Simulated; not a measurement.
## RbPO3 (Pnma): the host for defect calculations

Aim: the runs on the perfect crystal RbPO3 (Pnma) that a defect calculation needs first.

Main program and level: unnamed code; plane-wave PAW DFT, PBEsol; relaxation of the host's cell and atoms, in the first sound run; inputs show where later runs differ.

**1. Set-up**

It takes space group Pnma (No. 62, orthorhombic). Conventional cell: a = 4.518 Å, b = 6.098 Å, c = 12.758 Å, α = 90.00°, β = 90.00°, γ = 90.00°. Nearest to Rb lie 8 O at 2.86 to 3.43 Å and 1 P at 3.48 Å. Nearest to P lie 4 O at 1.48 to 1.61 Å. Nearest to O lie 3 P at 1.61 to 3.01 Å and 2 Rb at 3.43 Å. Nearest to O lie 1 P at 1.48 Å and 3 Rb at 2.86 to 3.04 Å. Farther neighbours and most contacts between anions are not listed.

**2. Host cell relaxation**

Cell and atoms are relaxed together, until forces and stress fall under their thresholds.

File cell/input.yaml:

```yaml
crystal:
  lattice:
    - [4.5177697, 0.0, 0.0]
    - [0.0, 6.0976095, 0.0]
    - [0.0, 0.0, 12.7584723]
  atoms:
    - { symbol: Rb, position: [0.22802394, 0.75, 0.5954213] }
    - { symbol: Rb, position: [0.72802394, 0.75, 0.9045787] }
    - { symbol: Rb, position: [0.77197606, 0.25, 0.4045787] }
    - { symbol: Rb, position: [0.27197606, 0.25, 0.0954213] }
    - { symbol: P, position: [0.67751862, 0.25, 0.67505626] }
    - { symbol: P, position: [0.17751862, 0.25, 0.82494374] }
    - { symbol: P, position: [0.32248138, 0.75, 0.32494374] }
    - { symbol: P, position: [0.82248138, 0.75, 0.17505626] }
    - { symbol: O, position: [0.33550812, 0.25, 0.71185881] }
    - { symbol: O, position: [0.83550812, 0.25, 0.78814119] }
    - { symbol: O, position: [0.66449188, 0.75, 0.28814119] }
    - { symbol: O, position: [0.16449188, 0.75, 0.21185881] }
    - { symbol: O, position: [0.26533528, 0.53977571, 0.37998234] }
    - { symbol: O, position: [0.76533528, 0.96022429, 0.12001766] }
    - { symbol: O, position: [0.73466472, 0.03977571, 0.62001766] }
    - { symbol: O, position: [0.23466472, 0.46022429, 0.87998234] }
    - { symbol: O, position: [0.76533528, 0.53977571, 0.12001766] }
    - { symbol: O, position: [0.26533528, 0.96022429, 0.37998234] }
    - { symbol: O, position: [0.23466472, 0.03977571, 0.87998234] }
    - { symbol: O, position: [0.73466472, 0.46022429, 0.62001766] }
basis:
  ecutwfc: 420
  xc_grid: 2
hamiltonian:
  xc: pbesol
kpoints:
  mp_grid: { grid: [6, 5, 3] }
scf:
  occupations: { method: fixed }
  max_iter: 100
relax:
  f_tol: 0.005
  max_steps: 60
  cell: {}
output:
  forces: true
  stress: true
checkpoint:
  write: "../cell.run"
  compress: false
  write_wavefunctions: false
  write_every: 100000
```

Started as:

```console
dft run input.yaml --threads 2 --pin off --max-ram 3768MiB --backend cpu --events-out ev --progress --plain --runs-dir out
```

Numbers of over 12 decimals in the logs are rounded to 6 here.

Log:

```text
[... repeated set-up lines and file paths are left out, and long positions are rounded to six places ...]
Engine: dft, x86_64-unknown-linux-gnu
Pseudopotentials: kind: paw
Pseudopotential: Rb, paw, valence charge 9, recommended cutoff 420 eV (normal), Rb.paw
Pseudopotential: P, paw, valence charge 5, recommended cutoff 420 eV (normal), P.paw
Pseudopotential: O, paw, valence charge 6, recommended cutoff 420 eV (normal), O.paw
Functional definition: PBEsol
  exchange = pbesol_x
  correlation = pbesol_c
Crystal: 20 atoms, lattice volume = 351.465 Å³
Basis set: ecut = 420 eV, 6877 PW (Γ), exchange–correlation on 64×90×180 points (8 copies of the dense FFT grid, shifted against one another)
Bands: 84, of which v1, the nominal top of the filled ones, is band 64 counted from 1 (63 counted from 0)
Symmetry: 8 space group operations
Space group: Pnma (ITA 62), of the structure as read, at distance tolerance 7.1e-5 Å
k-points: 24 of 90
Non-local potential: Rb, projectors of the file, l = 0: 3, l = 1: 2, l = 2: 2
Non-local potential: P, projectors of the file, l = 0: 2, l = 1: 2, l = 2: 2
Non-local potential: O, projectors of the file, l = 0: 2, l = 1: 2, l = 2: 1
PAW form: soft (Blöchl's): semilocal exchange-correlation on the pseudo side does not see the compensation charge
PAW frozen core: Rb, regenerated for the run's functional, and the local potential with it (the file was generated under x = pbe(κ = 0.804, μ = 0.219515), c = pbe(β = 0.066725))
PAW frozen core: P, regenerated for the run's functional, and the local potential with it (the file was generated under x = pbe(κ = 0.804, μ = 0.219515), c = pbe(β = 0.066725))
PAW frozen core: O, regenerated for the run's functional, and the local potential with it (the file was generated under x = pbe(κ = 0.804, μ = 0.219515), c = pbe(β = 0.066725))
PAW one-centre angular grid: Rb, 110 points (default); XC on 64 Gauss nodes
PAW one-centre angular grid: P, 110 points (default); XC on 64 Gauss nodes
PAW one-centre angular grid: O, 110 points (default); XC on 64 Gauss nodes
Initial density: superposition of atomic densities (neutral atoms: chi_scale 0, normalization atom), corrected by the library's trained network
Initial wavefunctions: pseudopotential atomic-orbital guess
Functional: x = pbesol(κ = 0.804, μ = 0.123457), c = pbesol(β = 0.046)
SCF iter   1: F=—  HF=-22573.847630 eV  |F-HF|=—  |Δ(HF+E_count)|=         —  Δρ=8.49e-3  dr2=1.84e-1  ethr=1.77e-3  ⟨swp⟩=6.2  Hψ=7760  notcnv=0  defer=413
preconditioner: auto → Resta (q_TF=auto, 2.306 Å⁻¹)  ε∞=2.8  [insulator: Δε(μ)=4.849 eV  Ē_g=16.720 eV  n_scr=78 (ndim 8)  ℏωp=22.4 eV  f_vac=0.165  ε∞_Penn≈2.8]
SCF iter   2: F=—  HF=-22573.801297 eV  |F-HF|=—  |Δ(HF+E_count)|=   4.63e-2  Δρ=1.63e-3  dr2=5.66e-3  ethr=1.44e-4  ⟨swp⟩=3.2  Hψ=3569  notcnv=0  defer=430
SCF iter   3: F=—  HF=-22573.802158 eV  |F-HF|=—  |Δ(HF+E_count)|=   8.61e-4  Δρ=6.81e-4  dr2=1.08e-3  ethr=4.42e-6  ⟨swp⟩=3.0  Hψ=3073  notcnv=0  defer=288
automatic band count: iteration 3 solves 78 bands in place of 84: the levels show a gap, and the empty bands left out lie too high to hold charge; the band table lists the bands solved (type scf.n_extra_bands for more)
SCF iter   4: F=—  HF=-22573.803149 eV  |F-HF|=—  |Δ(HF+E_count)|=   9.91e-4  Δρ=3.39e-4  dr2=2.87e-4  ethr=8.46e-7  ⟨swp⟩=2.3  Hψ=2941  notcnv=0  defer=288
SCF iter   5: F=—  HF=-22573.803353 eV  |F-HF|=—  |Δ(HF+E_count)|=   2.04e-4  Δρ=6.27e-5  dr2=1.17e-5  ethr=2.24e-7  ⟨swp⟩=2.3  Hψ=3215  notcnv=0  defer=288
SCF iter   6: F=—  HF=-22573.803460 eV  |F-HF|=—  |Δ(HF+E_count)|=   1.07e-4  Δρ=1.57e-5  dr2=8.84e-7  ethr=9.14e-9  ⟨swp⟩=2.0  Hψ=3031  notcnv=0  defer=288
SCF iter   7: F=-22573.803462 eV  HF=-22573.803462 eV  |F-HF|=7.00e-8  |Δ(HF+E_count)|=   1.73e-6  Δρ=3.15e-6  dr2=3.48e-8  ethr=7.81e-11  ⟨swp⟩=5.1  Hψ=7607  notcnv=0
SCF 1 converged in 7 iterations: F = -22573.803462 eV  dr2 = 3.48e-8
  greatest PAW one-centre occupation: 0.973 electrons in one spin orbital (limit 2), on the Rb atom at site 3 (counted from 0), in its partial waves of l = 0
relax step   1: F+E_penalty+E_count = -22573.80346164 eV  Δ(F+E_penalty+E_count) = +0.000e0 eV  max|allowed force component| = 6.153e-1 eV/Å  Δτ_max = 0.0000 Å  P = +2.041 GPa  Ω = 351.465 Å³  (7 SCF iters, dr2 threshold 1.00e-7 eV, accepted)
[... the SCF cycles and remarks between the steps are left out from here to the last step ...]
relax step   2: F+E_penalty+E_count = -22573.83897588 eV  Δ(F+E_penalty+E_count) = -3.551e-2 eV  max|allowed force component| = 3.015e-1 eV/Å  Δτ_max = 0.0642 Å  P = +1.205 GPa  Ω = 352.414 Å³  energy of the carried Pulay correction = -2.588e-3 eV  (7 SCF iters, dr2 threshold 2.00e-6 eV, accepted)
relax step   3: F+E_penalty+E_count = -22573.85474338 eV  Δ(F+E_penalty+E_count) = -1.577e-2 eV  max|allowed force component| = 8.893e-2 eV/Å  Δτ_max = 0.0228 Å  P = +0.101 GPa  Ω = 354.212 Å³  energy of the carried Pulay correction = -7.474e-3 eV  (6 SCF iters, dr2 threshold 2.00e-6 eV, accepted)
relax step   4: F+E_penalty+E_count = -22573.85676417 eV  Δ(F+E_penalty+E_count) = -2.021e-3 eV  max|allowed force component| = 7.431e-2 eV/Å  Δτ_max = 0.0060 Å  P = -0.025 GPa  Ω = 354.039 Å³  energy of the carried Pulay correction = -7.004e-3 eV  (5 SCF iters, dr2 threshold 4.94e-7 eV, accepted)
relax step   5: F+E_penalty+E_count = -22573.85897961 eV  Δ(F+E_penalty+E_count) = -2.215e-3 eV  max|allowed force component| = 3.108e-2 eV/Å  Δτ_max = 0.0099 Å  P = -0.004 GPa  Ω = 353.780 Å³  energy of the carried Pulay correction = -6.301e-3 eV  (5 SCF iters, dr2 threshold 3.45e-7 eV, accepted)
relax step   6: F+E_penalty+E_count = -22573.85981162 eV  Δ(F+E_penalty+E_count) = -8.320e-4 eV  max|allowed force component| = 1.168e-2 eV/Å  Δτ_max = 0.0041 Å  P = -0.001 GPa  Ω = 353.538 Å³  energy of the carried Pulay correction = -5.645e-3 eV  (6 SCF iters, dr2 threshold 6.04e-8 eV, accepted)
relax step   7: F+E_penalty+E_count = -22573.85985860 eV  Δ(F+E_penalty+E_count) = -4.698e-5 eV  max|allowed force component| = 3.894e-3 eV/Å  Δτ_max = 0.0003 Å  P = -0.002 GPa  Ω = 353.529 Å³  energy of the carried Pulay correction = -5.619e-3 eV  (5 SCF iters, dr2 threshold 8.52e-9 eV, accepted)
relax step   8: F+E_penalty+E_count = -22573.86628556 eV  Δ(F+E_penalty+E_count) = -6.427e-3 eV  max|allowed force component| = 3.706e-3 eV/Å  Δτ_max = 0.0000 Å  P = +0.032 GPa  Ω = 353.529 Å³  stress off target by 6.17e-2 GPa  SCF on the basis re-selected at this cell (its energy is not comparable with the rows above)  (6 SCF iters)
relax step   9: F+E_penalty+E_count = -22573.86549806 eV  Δ(F+E_penalty+E_count) = +7.875e-4 eV  max|allowed force component| = 9.159e-3 eV/Å  Δτ_max = 0.0011 Å  P = +0.013 GPa  Ω = 353.841 Å³  energy of the carried Pulay correction = -8.535e-4 eV  (5 SCF iters, dr2 threshold 9.51e-9 eV, accepted)
relax step  10: F+E_penalty+E_count = -22573.86435347 eV  Δ(F+E_penalty+E_count) = +1.145e-3 eV  max|allowed force component| = 5.817e-3 eV/Å  Δτ_max = 0.0064 Å  P = -0.020 GPa  Ω = 354.268 Å³  energy of the carried Pulay correction = -2.043e-3 eV  (7 SCF iters, dr2 threshold 5.24e-9 eV, accepted)
relax step  11: F+E_penalty+E_count = -22573.86480595 eV  Δ(F+E_penalty+E_count) = -4.525e-4 eV  max|allowed force component| = 3.256e-3 eV/Å  Δτ_max = 0.0029 Å  P = +0.011 GPa  Ω = 354.117 Å³  energy of the carried Pulay correction = -1.624e-3 eV  (7 SCF iters, dr2 threshold 2.12e-9 eV, accepted)
iter 1 solved again at ethr=7.33e-8 eV; its pass at ethr=3.10e-3 eV (dr2=9.38e-5 eV) is discarded
SCF iter   1: F=—  HF=-22573.865981 eV  |F-HF|=—  |Δ(HF+E_count)|=         —  Δρ=3.85e-5  dr2=1.94e-7  ethr=7.33e-8  ⟨swp⟩=4.8  Hψ=13930  notcnv=0  defer=432
SCF iter   2: F=—  HF=-22573.866235 eV  |F-HF|=—  |Δ(HF+E_count)|=   2.55e-4  Δρ=1.93e-5  dr2=5.23e-8  ethr=1.51e-10  ⟨swp⟩=3.1  Hψ=3917  notcnv=0  defer=432
SCF iter   3: F=—  HF=-22573.866286 eV  |F-HF|=—  |Δ(HF+E_count)|=   5.08e-5  Δρ=4.79e-6  dr2=1.16e-8  ethr=4.09e-11  ⟨swp⟩=2.0  Hψ=2961  notcnv=0  defer=432
SCF iter   4: F=—  HF=-22573.866289 eV  |F-HF|=—  |Δ(HF+E_count)|=   2.72e-6  Δρ=3.59e-7  dr2=2.26e-10  ethr=9.07e-12  ⟨swp⟩=2.0  Hψ=3025  notcnv=0  defer=432
SCF iter   5: F=-22573.866289 eV  HF=-22573.866289 eV  |F-HF|=1.49e-10  |Δ(HF+E_count)|=   2.83e-9  Δρ=1.30e-7  dr2=4.52e-11  ethr=1.00e-12  ⟨swp⟩=5.0  Hψ=7062  notcnv=0
SCF 12 converged in 5 iterations: F = -22573.866289 eV  dr2 = 4.52e-11
relax step  12: F+E_penalty+E_count = -22573.86628876 eV  Δ(F+E_penalty+E_count) = -1.483e-3 eV  max|allowed force component| = 3.309e-3 eV/Å  Δτ_max = 0.0000 Å  P = +0.015 GPa  Ω = 354.117 Å³  stress off target by 1.94e-2 GPa  SCF on the basis re-selected at this cell (its energy is not comparable with the rows above)  (5 SCF iters)
basis re-selected at this cell: Δ(F+E_penalty+E_count) = -1.483e-3 eV, ΔP = +0.003 GPa vs the last step (what re-selecting the basis moved, of the pressure what is left beyond the Pulay correction that the steps carried, after the strain that the cell walked [...]
SCF converged after 5 iterations
Free energy (F): -22573.866289 eV
Harris-Foulkes:  -22573.866289 eV  (|F-HF|=1.49e-10)
Internal energy: -22573.866289 eV  (E = F + TS)
E sigma→0 (E₀):  -22573.866289 eV
Fermi energy:    2.516364 eV
--- Per-component energies (eV) ---
  E_band       = -731.551738
  E_kinetic    = 3211.056034
  E_local      = -8957.292721  (includes V_loc(G=0)·N_el)
  E_nonlocal   = 1402.049397
  E_hartree    = 3078.068191
  E_xc         = -1648.606164
  E_vxc        = -1926.478438  (∫ρ·V_xc dr)
  E_paw        = -14325.839865  (= ΣΔE_a)
  E_vpaw       = -617.052306  (= ΣTr[D̂ρ^β])
  E_aug_tail   = 0.029760  (compensation charges beyond the density's cutoff)
  E_ewald      = -5334.433443
  E_core_change = 1.102522  (= ΣΔE_core)
  E_smearing   = -0.000000  (= −TS)
  E_closure    = -0.000000  (closes the sum)
  Σ components = -22573.866289   (vs F -22573.866289, Δ=0.00e0)
--- Forces (eV/Å), atoms counted from 1 ---
  atom   1  Rb    -0.00023568    -0.00000000    -0.00017561
  atom   2  Rb    -0.00023568    -0.00000000     0.00017561
  atom   3  Rb     0.00023568     0.00000000     0.00017561
  atom   4  Rb     0.00023568     0.00000000    -0.00017561
  atom   5  P      0.00008694    -0.00000000    -0.00064239
  atom   6  P      0.00008694     0.00000000     0.00064239
  atom   7  P     -0.00008694     0.00000000     0.00064239
  atom   8  P     -0.00008694    -0.00000000    -0.00064239
  atom   9  O     -0.00108943    -0.00000000    -0.00116245
  atom  10  O     -0.00108943    -0.00000000     0.00116245
  atom  11  O      0.00108943     0.00000000     0.00116245
  atom  12  O      0.00108943     0.00000000    -0.00116245
  atom  13  O     -0.00059793    -0.00330930     0.00139129
  atom  14  O     -0.00059793     0.00330930    -0.00139129
  atom  15  O      0.00059793    -0.00330930    -0.00139129
  atom  16  O      0.00059793     0.00330930     0.00139129
  atom  17  O     -0.00059793    -0.00330930    -0.00139129
  atom  18  O     -0.00059793     0.00330930     0.00139129
  atom  19  O      0.00059793    -0.00330930     0.00139129
  atom  20  O      0.00059793     0.00330930    -0.00139129
  max |Σ_I F_I| component: 7.16e-18 eV/Å
--- Stress (GPa, compression-positive) ---
        0.009386       0.000000      -0.000000
        0.000000       0.015640       0.000000
       -0.000000       0.000000       0.019442
  P = ⅓ Tr σ = 0.0148 GPa (0.148 kbar)
--- Relaxed structure (10 steps of the walk, 10 accepted, 2 SCFs on fresh bases) ---
  F+E_penalty+E_count = -22573.86628876 eV   max|allowed force component| = 3.309e-3 eV/Å   (the final SCF, on the basis selected at the relaxed cell)
  cell:  # Å, volume = 354.1172 Å³
    - [4.517395, 0, 0]
    - [0, 6.087409, 0]
    - [0, 0, 12.877350]
  atoms:
    - { symbol: Rb, position: [0.226580, 0.75, 0.592320] }
    - { symbol: Rb, position: [0.726580, 0.75, 0.907680] }
    - { symbol: Rb, position: [0.773420, 0.25, 0.407680] }
    - { symbol: Rb, position: [0.273420, 0.25, 0.092320] }
    - { symbol: P, position: [0.675879, 0.25, 0.675012] }
    - { symbol: P, position: [0.175879, 0.25, 0.824988] }
    - { symbol: P, position: [0.324121, 0.75, 0.324988] }
    - { symbol: P, position: [0.824121, 0.75, 0.175012] }
    - { symbol: O, position: [0.330232, 0.25, 0.711227] }
    - { symbol: O, position: [0.830232, 0.25, 0.788773] }
    - { symbol: O, position: [0.669768, 0.75, 0.288773] }
    - { symbol: O, position: [0.169768, 0.75, 0.211227] }
    - { symbol: O, position: [0.267043, 0.538006, 0.380262] }
    - { symbol: O, position: [0.767043, 0.961994, 0.119738] }
    - { symbol: O, position: [0.732957, 0.038006, 0.619738] }
    - { symbol: O, position: [0.232957, 0.461994, 0.880262] }
    - { symbol: O, position: [0.767043, 0.538006, 0.119738] }
    - { symbol: O, position: [0.267043, 0.961994, 0.380262] }
    - { symbol: O, position: [0.232957, 0.038006, 0.880262] }
    - { symbol: O, position: [0.732957, 0.461994, 0.619738] }
```

Run time: 2.6 min. Hardware: 2 threads of Intel Xeon 6975P-C (Granite Rapids), shared host; peak memory 1 GiB; 4.9 min of CPU time.

The steps of the relaxation:

| step | energy less that of the first step (eV) | largest force component (eV/Å) | pressure (GPa) | volume (Å³) |
| --- | --- | --- | --- | --- |
| 1 | 0.0000 | 0.6153 | 2.04 | 351.47 |
| 2 | -0.0355 | 0.3015 | 1.21 | 352.41 |
| 3 | -0.0513 | 0.0889 | 0.10 | 354.21 |
| 4 | -0.0533 | 0.0743 | -0.03 | 354.04 |
| 5 | -0.0555 | 0.0311 | 0.00 | 353.78 |
| 6 | -0.0563 | 0.0117 | 0.00 | 353.54 |
| 7 | -0.0564 | 0.0039 | 0.00 | 353.53 |
| 8 | -0.0628 | 0.0037 | 0.03 | 353.53 |
| 9 | -0.0620 | 0.0092 | 0.01 | 353.84 |
| 10 | -0.0609 | 0.0058 | -0.02 | 354.27 |
| 11 | -0.0613 | 0.0033 | 0.01 | 354.12 |
| 12* | -0.0628 | 0.0033 | 0.01 | 354.12 |

Relaxation steps marked * repeat the geometry before them on a plane-wave basis chosen anew for their cell, so energy and pressure can jump there. The log counts 2 steps on a newly chosen plane-wave basis, not all of them marked here; energy and pressure can jump at such steps.

The run keeps the 8 symmetry operations that it works with, so distortions that break them were not tested.

| conventional cell, symmetrised | before | after | change |
| --- | --- | --- | --- |
| a (Å) | 4.518 | 4.517 | -0.0 % |
| b (Å) | 6.098 | 6.087 | -0.2 % |
| c (Å) | 12.758 | 12.877 | +0.9 % |
| volume (Å³/atom) | 17.57 | 17.71 | +0.8 % |

The atoms that moved most (Å, as changes of fractional coordinates times the final cell):

```
atom      dx     dy      dz  length
 Rb2  -0.007  0.000   0.040   0.040
 Rb4   0.007  0.000  -0.040   0.040
 Rb3   0.007  0.000   0.040   0.040
 Rb1  -0.007  0.000  -0.040   0.040
  O9  -0.024  0.000  -0.008   0.025
 O10  -0.024  0.000   0.008   0.025
 O12   0.024  0.000  -0.008   0.025
 O11   0.024  0.000   0.008   0.025
```

This step gave:

```yaml
pressure: 0.01482 GPa
```

The relaxation ends with a largest force component of 0.0033 eV/Å and a pressure of 0.01 GPa.

(Part 1 of 2 ends here.)

[Logs are printed without paths, hosts, clocks, repeated set-up lines and the standing remarks that a program may print on its own settings, such as how far it seeks lower states.]

[Hosts, paths, dates, database ids (printed as entryN), source tags and the programs' standing remarks are cut or masked in the printed files.]

[Runs of the host that timed out are not shown.]

[For some hosts the program warned that the k-mesh of the response run may be too coarse for force constants and the static dielectric constant; such warnings are not always shown.]
